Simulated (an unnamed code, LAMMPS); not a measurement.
**What do other settings change for glassy 85GeO2-15Li2O (mol %) (78 atoms)?**

Density of this cell: 3.64 g/cm³. The cell holds 78 atoms: 22 Ge, 8 Li and 48 O. Its edges and angles: a = 10.336 Å, b = 10.336 Å, c = 10.336 Å, α = 90.0°, β = 90.0°, γ = 90.0°. 78 atoms (22 Ge, 8 Li, 48 O) placed at random at 3.6 g/cm³, melted at 4000 K for 10 ps at fixed volume with the Morse and Coulomb pair potential with partial charges (Pedone, Malavasi, Menziani, Cormack and Segre, J. Phys. Chem. B 110, 11780 (2006)). Quenched from 4000 K to 300 K at 100 K/ps and fixed volume, held 10 ps at zero pressure.

Geometry: as in the input.

Reference run: Kohn-Sham DFT, PBE, PAW (set soft_2), plane waves (unnamed code), cutoff 420 eV, Γ point, fermi-dirac smearing of 0.025 eV.

```
r.m.s. force component                           : 1.149 eV/Å
pressure                                         : 8.118 GPa
gap (highest filled to lowest empty level) : 0.8367 eV
SCF cycles                                       : 10
time                                             : 38 s on 4 threads of Arm Neoverse N1, shared host
```

Q: Estimate how much each variant changes the results, and its time and memory.
- functional r2SCAN (500 eV)
- cutoff 350 eV
- functional LDA
- cutoff 250 eV

Differences are against the plane-wave reference (Kohn-Sham DFT, PBE, PAW (set soft_2), plane waves), whose r.m.s. force component is 1.15 eV/Å. Energies are set beside the reference only for runs with its functional, potentials and electron count. The program adds a Pulay correction for the finite basis to its stress, so pressure follows the cutoff otherwise than in a code without one. Times are for 4 threads of Arm Neoverse N1, shared host. The reference's time includes ELF and grids, which some other runs skip.

| run | Δ force, r.m.s. (meV/Å) | share of r.m.s. force (%) | Δ energy (meV/atom) | Δ pressure (GPa) | Δ gap (eV) | cycles | time | host memory (GiB) |
| --- | --- | --- | --- | --- | --- | --- | --- | --- |
| reference | - | - | - | - | - | 10 | 38 s | 1.5 |
| functional r2SCAN (500 eV) | 165 | 14.3 | - | -5.51 | 0.543 | 10 | 2.1 min | 3.2 |
| cutoff 350 eV | 16.5 | 1.43 | 58.7 | 0.228 | -0.0103 | 10 | 34 s | 1.2 |
| functional LDA | 206 | 17.9 | - | -7.93 | -0.0802 | 11 | 35 s | 1.4 |
| cutoff 250 eV | 228 | 19.9 | 1615 | 2.34 | -0.146 | 11 | 18 s | 0.89 |

Among the changes of functional, dispersion, potentials or spin set against this reference, functional LDA moves the forces most, by 206 meV/Å r.m.s. (18 %). Among numerical settings the force difference runs from 16 meV/Å (cutoff 350 eV) to 228 meV/Å (cutoff 250 eV). 

[Logs are printed without paths, hosts, clocks, repeated set-up lines and the standing remarks that a program may print on its own settings, such as how far it seeks lower states.]

[Hosts, paths, dates, database ids (printed as entryN), source tags and the programs' standing remarks are cut or masked in the printed files.]
